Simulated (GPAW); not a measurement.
## Li K-edge XANES of LiMoO2 (R-3m)

Aim: the dependence of the Li K near-edge features of LiMoO2 (R-3m) on volume.

Main program and level: GPAW 26.7.0; X-ray absorption from dipole matrix elements to empty bands, plane-wave PAW LDA.

This is a report of a sequence of runs, with most program output left out.

**1. The starting structure**

The structure is trigonal, space group R-3m (No. 166). Conventional cell: a = 2.769 Å, b = 2.769 Å, c = 16.050 Å, α = 90.00°, β = 90.00°, γ = 120.00°. Nearest to Mo lie 6 O at 2.12 Å. O has 3 Li at 2.05 Å and 3 Mo at 2.12 Å nearest. Li has 6 O at 2.05 Å nearest. Farther neighbours and most contacts between anions are not listed.

As a file:

```cif
data_structure
_symmetry_space_group_name_H-M 'P 1'
_symmetry_Int_Tables_number 1
_cell_length_a 5.5836
_cell_length_b 5.5836
_cell_length_c 5.5836
_cell_angle_alpha 28.716
_cell_angle_beta 28.716
_cell_angle_gamma 28.716
_cell_volume 35.53
loop_
_atom_site_label
_atom_site_type_symbol
_atom_site_fract_x
_atom_site_fract_y
_atom_site_fract_z
_atom_site_occupancy
Mo1 Mo 0.00000 0.00000 0.00000 1
O2 O 0.75361 0.75361 0.75361 1
O3 O 0.24639 0.24639 0.24639 1
Li4 Li 0.50000 0.50000 0.50000 1
```

**2. The field without a hole**

The ground state comes first: it tells whether the system has a gap, which decides how the excited electron is treated.

scf.py reads:

```python
import numpy as np
from ase import Atoms
from ase.parallel import parprint, paropen
from gpaw import GPAW, PW, FermiDirac, Mixer, MixerDif, setup_paths
from gpaw.test import gen
setup_paths.insert(0, '.')
gen('Li', name='nch1s', xcname='LDA', corehole=(1, 0, 0), write_xml=True)
from gpaw.mpi import world
world.barrier()

atoms = Atoms('MoO2Li',
    cell=[[1.38463508, 0.79941944, 5.34983415],
     [-1.38463508, 0.79941944, 5.34983415],
     [0, -1.59883887, 5.34983415]],
    scaled_positions=[[0, 0, 0],
     [0.75360679, 0.75360679, 0.75360679],
     [0.24639321, 0.24639321, 0.24639321],
     [0.5, 0.5, 0.5]],
    pbc=True)
atoms.calc = calc = GPAW(legacy_gpaw=True, mode=PW(500, force_complex_dtype=True), xc='LDA', setups={3: 'nch1s'},
    kpts={'size': (10, 10, 10), 'gamma': True}, occupations=FermiDirac(0.05),
    charge=0, mixer=Mixer(0.1, 5, 50), maxiter=150,
    convergence={'density': 0.0001, 'eigenstates': 1e-6}, txt='scf.txt')
energy = atoms.get_potential_energy() + calc.get_reference_energy()
ef = calc.get_fermi_level()
out = dict(energy=energy, fermi=ef, forces=atoms.get_forces().tolist())
parprint(f'all-electron energy {energy:.4f} eV, Fermi level {ef:.4f} eV')
ev = np.array([[calc.get_eigenvalues(k, s) for k in range(len(calc.get_ibz_k_points()))] for s in range(calc.get_number_of_spins())])
out['homo'], out['lumo'], out['counts'] = ev[ev < ef].max(), ev[ev > ef].min(), sorted(set((ev < ef).sum((0, 2)).tolist()))
out['filled'] = (ev[:, 0] < ef).sum(1).tolist()
import json
with paropen('out.json', 'w') as f:
    json.dump(out, f)
```

Launch:

```sh
$ OMP_NUM_THREADS=1 mpirun -n 4 gpaw python scf.py
```

It took 75 s on 4 MPI ranks of Arm Neoverse V1, shared host; peak memory 0.25 GiB.

The mesh shows no gap, so the system is treated as a metal and the core electron is put at the Fermi level (neutral cell).

**3. Reference energy of the supercell**

The photon energy needs a difference of total energies, so the cell and mesh of the coming hole run are first run without a hole.

scf.py, as its differences from that of step 2:

```diff
@@ -10,13 +10,25 @@
 
-atoms = Atoms('MoO2Li',
-    cell=[[1.38463508, 0.79941944, 5.34983415],
-     [-1.38463508, 0.79941944, 5.34983415],
-     [0, -1.59883887, 5.34983415]],
+atoms = Atoms('Mo4O8Li4',
+    cell=[[5.53854032, 0, 0],
+     [2.76927016, -4.79651661, 0],
+     [2.76927016, 1.59883887, -5.34983415]],
     scaled_positions=[[0, 0, 0],
-     [0.75360679, 0.75360679, 0.75360679],
-     [0.24639321, 0.24639321, 0.24639321],
-     [0.5, 0.5, 0.5]],
+     [0, 0.5, 0],
+     [0.5, 0, 0],
+     [0.5, 0.5, 0],
+     [0.50721358, 0.24639321, 0.73917963],
+     [0.50721358, 0.74639321, 0.73917963],
+     [0.00721358, 0.24639321, 0.73917963],
+     [0.00721358, 0.74639321, 0.73917963],
+     [0.49278642, 0.75360679, 0.26082037],
+     [0.49278642, 0.25360679, 0.26082037],
+     [0.99278642, 0.75360679, 0.26082037],
+     [0.99278642, 0.25360679, 0.26082037],
+     [0, 0.5, 0.5],
+     [0, 0, 0.5],
+     [0.5, 0.5, 0.5],
+     [0.5, 0, 0.5]],
     pbc=True)
-atoms.calc = calc = GPAW(legacy_gpaw=True, mode=PW(500, force_complex_dtype=True), xc='LDA', setups={3: 'nch1s'},
-    kpts={'size': (10, 10, 10), 'gamma': True}, occupations=FermiDirac(0.05),
+atoms.calc = calc = GPAW(legacy_gpaw=True, mode=PW(500, force_complex_dtype=True), xc='LDA', setups={12: 'nch1s'},
+    kpts={'size': (5, 5, 5), 'gamma': True}, occupations=FermiDirac(0.1),
     charge=0, mixer=Mixer(0.1, 5, 50), maxiter=150,
```

Elapsed: 2.3 min, on 4 MPI ranks; peak memory 0.37 GiB.

Reference energy: -457235.460 eV with the cores included.

**4. Spectrum with XCH, Li atom 4**

The holes are 5.5 Å apart. In GPAW the data set carries the hole's charge, so charge=0 means a charged cell and charge=-1 a neutral one. The excited electron is kept in the cell, where it fills the lowest empty states and screens the hole. After the field has converged, empty bands are computed with the density fixed and the dipole matrix elements are summed.

The absorber has 6 O at 2.05 Å (octahedral, site symmetry -3m).

xas.py reads:

```python
import numpy as np
from ase import Atoms
from ase.parallel import parprint, paropen
from gpaw import GPAW, PW, FermiDirac, Mixer, MixerDif, setup_paths
from gpaw.test import gen
setup_paths.insert(0, '.')
gen('Li', name='fch1s', xcname='LDA', corehole=(1, 0, 1), write_xml=True)
from gpaw.mpi import world
world.barrier()

atoms = Atoms('Mo4O8Li4',
    cell=[[5.53854032, 0, 0],
     [2.76927016, -4.79651661, 0],
     [2.76927016, 1.59883887, -5.34983415]],
    scaled_positions=[[0, 0, 0],
     [0, 0.5, 0],
     [0.5, 0, 0],
     [0.5, 0.5, 0],
     [0.50721358, 0.24639321, 0.73917963],
     [0.50721358, 0.74639321, 0.73917963],
     [0.00721358, 0.24639321, 0.73917963],
     [0.00721358, 0.74639321, 0.73917963],
     [0.49278642, 0.75360679, 0.26082037],
     [0.49278642, 0.25360679, 0.26082037],
     [0.99278642, 0.75360679, 0.26082037],
     [0.99278642, 0.25360679, 0.26082037],
     [0, 0.5, 0.5],
     [0, 0, 0.5],
     [0.5, 0.5, 0.5],
     [0.5, 0, 0.5]],
    pbc=True)
atoms.calc = calc = GPAW(legacy_gpaw=True, mode=PW(500, force_complex_dtype=True), xc='LDA', setups={12: 'fch1s'},
    kpts={'size': (5, 5, 5), 'gamma': True}, occupations=FermiDirac(0.1),
    charge=-1, mixer=Mixer(0.1, 5, 50), maxiter=150,
    convergence={'density': 0.0001, 'eigenstates': 1e-6}, txt='scf.txt')
energy = atoms.get_potential_energy() + calc.get_reference_energy()
ef = calc.get_fermi_level()
out = dict(energy=energy, fermi=ef, forces=atoms.get_forces().tolist())
parprint(f'all-electron energy {energy:.4f} eV, Fermi level {ef:.4f} eV')
ev = np.array([[calc.get_eigenvalues(k, s) for k in range(len(calc.get_ibz_k_points()))] for s in range(calc.get_number_of_spins())])
out['homo'], out['lumo'], out['counts'] = ev[ev < ef].max(), ev[ev > ef].min(), sorted(set((ev < ef).sum((0, 2)).tolist()))
out['filled'] = (ev[:, 0] < ef).sum(1).tolist()

from ase.units import Ha
from gpaw.xas import dipole_matrix_elements
nb = int(calc.get_number_of_electrons() / 2) + 108
top, nb = nb, nb + 8 + nb // 12
nscf = calc.fixed_density(kpts={'size': (7, 7, 7), 'gamma': True}, nbands=nb,
    convergence={'bands': top, 'eigenstates': 5e-3}, maxiter=60, txt='nscf.txt')
cell = atoms.cell.array
ops = [cell.T @ U.T @ np.linalg.inv(cell.T) for U in nscf.wfs.kd.symmetry.op_scc]
E = np.arange(-6, 34, 0.1)
fwhm = np.interp(E, [4, 25], [0.9, 3.5])
Y, X, zero, highest = 0, 0, 1e9, 1e9
for spin in range(nscf.get_number_of_spins()):
    wfs = nscf.wfs
    mine = wfs.bd.get_slice()  # this rank's bands
    A = dipole_matrix_elements(wfs.setups[12])
    eps = np.zeros((wfs.kd.nibzkpts, nb))
    d = np.zeros((3, A.shape[1], wfs.kd.nibzkpts, nb), complex)
    for kpt in wfs.kpt_u:
        if kpt.s == spin and 12 in kpt.P_ani:
            eps[kpt.k, mine] = kpt.eps_n * Ha
            d[:, :, kpt.k, mine] = (kpt.weight * wfs.nspins / 2) ** 0.5 * np.inner(A, kpt.P_ani[12])
    world.sum(eps)
    world.sum(d)
    T = np.einsum('amkn,bmkn->abkn', d, d.conj()).real
    T = sum(np.einsum('ai,ijkn,bj->abkn', R, T, R) for R in ops) / len(ops)
    empty = eps > ef
    zero, highest = min(zero, eps[empty].min()), min(highest, eps[:, top - 1].min())
    lines = [(eps, T, empty)] if spin == 0 else lines + [(eps, T, empty)]
for eps, T, empty in lines:
    f = np.einsum('aakn->akn', T).reshape(3, -1)
    x = eps.ravel() - zero
    w = np.interp(x, E, fwhm) / 2.35482
    g = np.exp(-0.5 * ((E[:, None] - x) / w) ** 2) / (w * (2 * np.pi) ** 0.5)
    Y = Y + (f * empty.ravel()) @ g.T
    X = X + (f * ~empty.ravel()) @ g.T
out.update(E=E.round(2).tolist(), xas=Y.tolist(), xes=X.tolist(), zero=zero, valid=highest - zero, nk=len(eps), nb=nb)
for i in range(0, len(E), 10):
    parprint(f'{E[i]:7.2f}', *(f'{v:10.3e}' for v in Y[:, i]))
import json
with paropen('out.json', 'w') as f:
    json.dump(out, f)
```

Launch:

```sh
$ OMP_NUM_THREADS=1 mpirun -n 4 gpaw python xas.py
```

Wall time 8.2 min (4 MPI ranks); peak memory 0.87 GiB.

The Li K spectrum, Li atom 4, excited-electron core hole (neutral cell) (energy from the lowest empty level; intensity scaled to a mean of 1 over the first 20 eV; polarised curves are means over the symmetry-equivalent atoms):

```tsv
E (eV)	isotropic	ε ⊥ c	ε ∥ c
-2.0	0.00	0.00	0.00
-1.5	0.00	0.00	0.00
-1.0	0.00	0.00	0.00
-0.5	0.01	0.01	0.00
0.0	0.03	0.03	0.02
0.5	0.05	0.06	0.04
1.0	0.08	0.09	0.07
1.5	0.34	0.32	0.38
2.0	0.97	0.97	0.95
2.5	1.01	1.13	0.77
3.0	0.58	0.68	0.36
3.5	0.29	0.32	0.23
4.0	0.29	0.28	0.31
4.5	0.71	0.83	0.47
5.0	1.49	1.87	0.74
5.5	2.36	2.95	1.20
6.0	2.92	3.56	1.63
6.5	3.03	3.46	2.17
7.0	3.07	2.81	3.59
7.5	3.21	2.09	5.43
8.0	2.91	1.67	5.40
8.5	1.99	1.28	3.42
9.0	1.21	0.83	1.97
9.5	0.85	0.55	1.45
10.0	0.75	0.56	1.12
10.5	0.86	0.86	0.86
11.0	1.12	1.35	0.66
11.5	1.37	1.81	0.48
12.0	1.42	1.95	0.34
12.5	1.19	1.66	0.26
13.0	0.85	1.17	0.22
13.5	0.60	0.79	0.22
14.0	0.48	0.60	0.25
14.5	0.43	0.50	0.29
15.0	0.40	0.42	0.35
15.5	0.35	0.34	0.38
16.0	0.32	0.28	0.39
16.5	0.29	0.25	0.38
17.0	0.29	0.25	0.37
17.5	0.29	0.26	0.37
18.0	0.30	0.26	0.39
18.5	0.32	0.26	0.43
19.0	0.33	0.25	0.48
19.5	0.34	0.25	0.52
20.0	0.35	0.25	0.54
20.5	0.35	0.26	0.54
21.0	0.35	0.27	0.51
21.5	0.34	0.28	0.48
22.0	0.33	0.28	0.44
22.5	0.32	0.27	0.41
23.0	0.30	0.26	0.39
23.5	0.29	0.25	0.37
24.0	0.28	0.25	0.35
24.5	0.28	0.25	0.33
25.0	0.28	0.27	0.31
25.5	0.29	0.29	0.30
26.0	0.32	0.33	0.30
26.5	0.34	0.37	0.30
27.0	0.38	0.42	0.30
27.5	0.42	0.47	0.31
28.0	0.45	0.51	0.32
28.5	0.48	0.55	0.33
29.0	0.49	0.58	0.32
29.5	0.50	0.58	0.32
30.0	0.48	0.57	0.30
30.5	0.46	0.55	0.28
31.0	0.43	0.51	0.27
31.5	0.39	0.46	0.26
32.0	0.36	0.42	0.26
```

Main maxima below 24 eV (height): 2.3 eV (1.10), 7.5 eV (3.21), 11.8 eV (1.43) and 20.6 eV (0.35). A K edge sees empty p states on the absorber.

The total-energy difference is 56.90 eV. One term is added: -3.34 eV, since the hole is spin-paired here and a spin-polarised one costs that much less in the free atom (computed apart). The photon energy is then 53.56 eV. The tabulated edge of the element is 54.7 eV. The functional leaves an error in such absolute values: in the free atom LDA prices this hole 1.0 eV below PBE (computed apart), and PBE is itself good to a few eV.

**5. Reference energy of the supercell**

The cell and mesh change for the next run, so it gets a reference energy of its own.

The cell differs from the one that the last finished run ended in (a 5.539 → 5.367 Å, b 5.539 → 5.367 Å, c 6.233 → 6.040 Å).

scf.py, as its differences from that of step 3:

```diff
@@ -11,5 +11,5 @@
 atoms = Atoms('Mo4O8Li4',
-    cell=[[5.53854032, 0, 0],
-     [2.76927016, -4.79651661, 0],
-     [2.76927016, 1.59883887, -5.34983415]],
+    cell=[[5.36713417, 0, 0],
+     [2.68356708, -4.64807454, 0],
+     [2.68356708, 1.54935818, -5.18426806]],
     scaled_positions=[[0, 0, 0],
@@ -32,3 +32,3 @@
 atoms.calc = calc = GPAW(legacy_gpaw=True, mode=PW(500, force_complex_dtype=True), xc='LDA', setups={12: 'nch1s'},
-    kpts={'size': (5, 5, 5), 'gamma': True}, occupations=FermiDirac(0.1),
+    kpts={'size': (6, 6, 6), 'gamma': True}, occupations=FermiDirac(0.1),
     charge=0, mixer=Mixer(0.1, 5, 50), maxiter=150,
```

Launch:

```sh
$ OMP_NUM_THREADS=1 mpirun -n 4 gpaw python scf.py
```

Elapsed: 3.3 min, on 4 MPI ranks; peak memory 0.45 GiB; 13 min of CPU time.

Reference energy: -457235.355 eV with the cores included.

**6. Spectrum with XCH, Li atom 4**

Shorter bonds are expected to push antibonding states and scattering resonances up, and longer ones down; the cell is scaled to test that.

Changed against the first core-hole run: volume scale from 1 to 0.91; the field's mesh follows (5×5×5 to 6×6×6).

xas.py, as its differences from that of step 4:

```diff
@@ -11,5 +11,5 @@
 atoms = Atoms('Mo4O8Li4',
-    cell=[[5.53854032, 0, 0],
-     [2.76927016, -4.79651661, 0],
-     [2.76927016, 1.59883887, -5.34983415]],
+    cell=[[5.36713417, 0, 0],
+     [2.68356708, -4.64807454, 0],
+     [2.68356708, 1.54935818, -5.18426806]],
     scaled_positions=[[0, 0, 0],
@@ -32,3 +32,3 @@
 atoms.calc = calc = GPAW(legacy_gpaw=True, mode=PW(500, force_complex_dtype=True), xc='LDA', setups={12: 'fch1s'},
-    kpts={'size': (5, 5, 5), 'gamma': True}, occupations=FermiDirac(0.1),
+    kpts={'size': (6, 6, 6), 'gamma': True}, occupations=FermiDirac(0.1),
     charge=-1, mixer=Mixer(0.1, 5, 50), maxiter=150,
@@ -45,3 +45,3 @@
 from gpaw.xas import dipole_matrix_elements
-nb = int(calc.get_number_of_electrons() / 2) + 108
+nb = int(calc.get_number_of_electrons() / 2) + 100
 top, nb = nb, nb + 8 + nb // 12
```

Launch:

```sh
$ OMP_NUM_THREADS=1 mpirun -n 4 gpaw python xas.py
```

The job ended after 11 min (4 MPI ranks; peak memory 1.1 GiB).

```tsv
E (eV)	first run	this run
-2.0	0.00	0.00
-1.0	0.00	0.00
0.0	0.03	0.03
1.0	0.08	0.06
2.0	0.97	0.55
3.0	0.58	0.97
4.0	0.29	0.32
5.0	1.49	0.72
6.0	2.92	2.44
7.0	3.07	2.93
8.0	2.91	2.86
9.0	1.21	2.12
10.0	0.75	0.89
11.0	1.12	0.77
12.0	1.42	1.26
13.0	0.85	1.29
14.0	0.48	0.72
15.0	0.40	0.47
16.0	0.32	0.40
17.0	0.29	0.33
18.0	0.30	0.30
19.0	0.33	0.31
20.0	0.35	0.31
21.0	0.35	0.32
22.0	0.33	0.31
23.0	0.30	0.29
24.0	0.28	0.27
25.0	0.28	0.27
26.0	0.32	0.27
27.0	0.38	0.28
28.0	0.45	0.32
29.0	0.49	0.38
30.0	0.48	0.43
31.0	0.43	0.46
32.0	0.36	0.43
```

Against the first run the r.m.s. difference is 25 %. A shift of +0.4 eV leaves 9 %. Another feature, at 6.7 eV (3.00), becomes the highest below 16 eV; the one at 7.5 eV (3.21) is now at 8.1 eV (2.87).

The photon energy of the zero moves by -0.14 eV.

**7. Reference energy of the supercell**

The cell differs from the one that the last finished run ended in (a 5.367 → 5.593 Å, b 5.367 → 5.593 Å, c 6.040 → 6.294 Å).

scf.py, as its differences from that of step 5:

```diff
@@ -11,5 +11,5 @@
 atoms = Atoms('Mo4O8Li4',
-    cell=[[5.36713417, 0, 0],
-     [2.68356708, -4.64807454, 0],
-     [2.68356708, 1.54935818, -5.18426806]],
+    cell=[[5.59338091, 0, 0],
+     [2.79669046, -4.84400997, 0],
+     [2.79669046, 1.61466999, -5.40280625]],
     scaled_positions=[[0, 0, 0],
@@ -32,3 +32,3 @@
 atoms.calc = calc = GPAW(legacy_gpaw=True, mode=PW(500, force_complex_dtype=True), xc='LDA', setups={12: 'nch1s'},
-    kpts={'size': (6, 6, 6), 'gamma': True}, occupations=FermiDirac(0.1),
+    kpts={'size': (5, 5, 5), 'gamma': True}, occupations=FermiDirac(0.1),
     charge=0, mixer=Mixer(0.1, 5, 50), maxiter=150,
```

Launch:

```sh
$ OMP_NUM_THREADS=1 mpirun -n 4 gpaw python scf.py
```

The job ended after 2.7 min (4 MPI ranks; peak memory 0.39 GiB).

Reference energy: -457235.091 eV with the cores included.

**8. Spectrum with XCH, Li atom 4**

Changed against the first core-hole run: volume scale from 1 to 1.03.

xas.py, as its differences from that of step 6:

```diff
@@ -11,5 +11,5 @@
 atoms = Atoms('Mo4O8Li4',
-    cell=[[5.36713417, 0, 0],
-     [2.68356708, -4.64807454, 0],
-     [2.68356708, 1.54935818, -5.18426806]],
+    cell=[[5.59338091, 0, 0],
+     [2.79669046, -4.84400997, 0],
+     [2.79669046, 1.61466999, -5.40280625]],
     scaled_positions=[[0, 0, 0],
@@ -32,3 +32,3 @@
 atoms.calc = calc = GPAW(legacy_gpaw=True, mode=PW(500, force_complex_dtype=True), xc='LDA', setups={12: 'fch1s'},
-    kpts={'size': (6, 6, 6), 'gamma': True}, occupations=FermiDirac(0.1),
+    kpts={'size': (5, 5, 5), 'gamma': True}, occupations=FermiDirac(0.1),
     charge=-1, mixer=Mixer(0.1, 5, 50), maxiter=150,
@@ -45,3 +45,3 @@
 from gpaw.xas import dipole_matrix_elements
-nb = int(calc.get_number_of_electrons() / 2) + 100
+nb = int(calc.get_number_of_electrons() / 2) + 110
 top, nb = nb, nb + 8 + nb // 12
```

Launch:

```sh
$ OMP_NUM_THREADS=1 mpirun -n 4 gpaw python xas.py
```

It took 13 min on 4 MPI ranks; peak memory 1.2 GiB; 53 min of CPU time.

```tsv
E (eV)	first run	this run
-2.0	0.00	0.00
-1.0	0.00	0.00
0.0	0.03	0.03
1.0	0.08	0.10
2.0	0.97	1.03
3.0	0.58	0.47
4.0	0.29	0.37
5.0	1.49	1.74
6.0	2.92	2.99
7.0	3.07	3.21
8.0	2.91	2.67
9.0	1.21	1.04
10.0	0.75	0.78
11.0	1.12	1.24
12.0	1.42	1.35
13.0	0.85	0.72
14.0	0.48	0.45
15.0	0.40	0.37
16.0	0.32	0.30
17.0	0.29	0.29
18.0	0.30	0.31
19.0	0.33	0.34
20.0	0.35	0.36
21.0	0.35	0.36
22.0	0.33	0.33
23.0	0.30	0.30
24.0	0.28	0.29
25.0	0.28	0.30
26.0	0.32	0.35
27.0	0.38	0.42
28.0	0.45	0.49
29.0	0.49	0.51
30.0	0.48	0.47
31.0	0.43	0.41
32.0	0.36	0.35
```

Against the first run the r.m.s. difference is 8 %. The highest intensity below 16 eV goes from 7.5 eV (3.21) to 7.4 eV (3.32).

The photon energy of the zero moves by +0.02 eV.

**9. Reference energy of the supercell**

The cell changes for the next run, so it gets a reference energy of its own.

The cell differs from the one that the last finished run ended in (a 5.593 → 5.700 Å, b 5.593 → 5.700 Å, c 6.294 → 6.414 Å).

scf.py, as its differences from that of step 7:

```diff
@@ -11,5 +11,5 @@
 atoms = Atoms('Mo4O8Li4',
-    cell=[[5.59338091, 0, 0],
-     [2.79669046, -4.84400997, 0],
-     [2.79669046, 1.61466999, -5.40280625]],
+    cell=[[5.69994704, 0, 0],
+     [2.84997352, -4.93629894, 0],
+     [2.84997352, 1.64543298, -5.50574151]],
     scaled_positions=[[0, 0, 0],
```

Launch:

```sh
$ OMP_NUM_THREADS=1 mpirun -n 4 gpaw python scf.py
```

It took 2.1 min on 4 MPI ranks; peak memory 0.38 GiB; 8.3 min of CPU time.

Reference energy: -457233.960 eV with the cores included.

(Continued in part 2 of 2.)

[Logs are printed without paths, hosts, clocks, repeated set-up lines and the standing remarks that a program may print on its own settings, such as how far it seeks lower states.]

[Hosts, paths, dates, database ids (printed as entryN), source tags and the programs' standing remarks are cut or masked in the printed files.]

[Lists of maxima count a maximum above −3 eV only where it reaches 4 % of the highest in the window and stands out from its surroundings by 2 % of it (1.5 % where it reaches 55 %); shoulders and weaker maxima are passed over, and of the rest the first, up to two pre-edge ones and the few strongest are named.]
